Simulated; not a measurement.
Wanted: a high index at 1550 nm with the onset over 1.2 eV, as computed with an electronic-structure code, PBE, independent particles, without spin-orbit coupling.

Problem. Which candidate fits best?
A. AlAs (F-43m)
B. SrO (Fm-3m)
C. CsPbBr3 (Pm-3m)
D. BP (F-43m)
E. C (Fd-3m)

Solution. A. AlAs: onset 2.13 eV, n(1550 nm) = 3.19, ε∞ 9.87; C: onset 5.59 eV, n(1550 nm) = 2.45, ε∞ 5.96; BP: onset 3.40 eV, n(1550 nm) = 3.11, ε∞ 9.49; CsPbBr3: onset 1.57 eV, n(1550 nm) = 2.31, ε∞ 5.13; SrO: onset 3.38 eV, n(1550 nm) = 2.00, ε∞ 3.95. Onset means α over 10⁴ cm⁻¹ along the first axis, or the direct gap if that lies higher, at a semilocal gap, which is as a rule too small; an indirect gap lets a real crystal absorb weakly lower down.

Wall times in the study that this comes from, which may hold more runs than are used here (PBE, cutoff 420 eV), on shared hosts:

| run | formula | atoms | k-mesh | dense mesh | hardware | wall time |
| --- | --- | --- | --- | --- | --- | --- |
| SCF and bands | C | 2 | 11×11×11 | – | 4 threads of Intel Xeon at 2.50GHz (Skylake/Cascade Lake) | 0.83 s |
| SCF and optical response | C | 2 | 11×11×11 | 12×12×12 | 4 threads of Intel Xeon at 2.50GHz (Skylake/Cascade Lake) | 3.7 s |
| SCF and bands | BP | 2 | 8×8×8 | – | 4 threads of Intel Xeon Platinum 8488C (Sapphire Rapids) | 0.45 s |
| SCF and optical response | BP | 2 | 8×8×8 | 14×14×14 | 4 threads of Intel Xeon Platinum 8488C (Sapphire Rapids) | 3.2 s |
| SCF and bands | AlAs | 2 | 7×7×7 | – | 4 threads of Arm Neoverse V1 | 1.2 s |
| SCF and optical response | AlAs | 2 | 7×7×7 | 10×10×10 | 4 threads of Arm Neoverse V1 | 9.1 s |
| SCF and bands | CsPbBr3 | 5 | 4×4×4 | – | 4 threads of Arm Neoverse V2 | 3.6 s |
| SCF and optical response | CsPbBr3 | 5 | 4×4×4 | 6×6×6 | 4 threads of Arm Neoverse V2 | 29 s |
| SCF and bands | SrO | 2 | 8×8×8 | – | 4 threads of Arm Neoverse V2 | 0.51 s |
| SCF and optical response | SrO | 2 | 8×8×8 | 12×12×12 | 4 threads of Arm Neoverse V2 | 3.2 s |
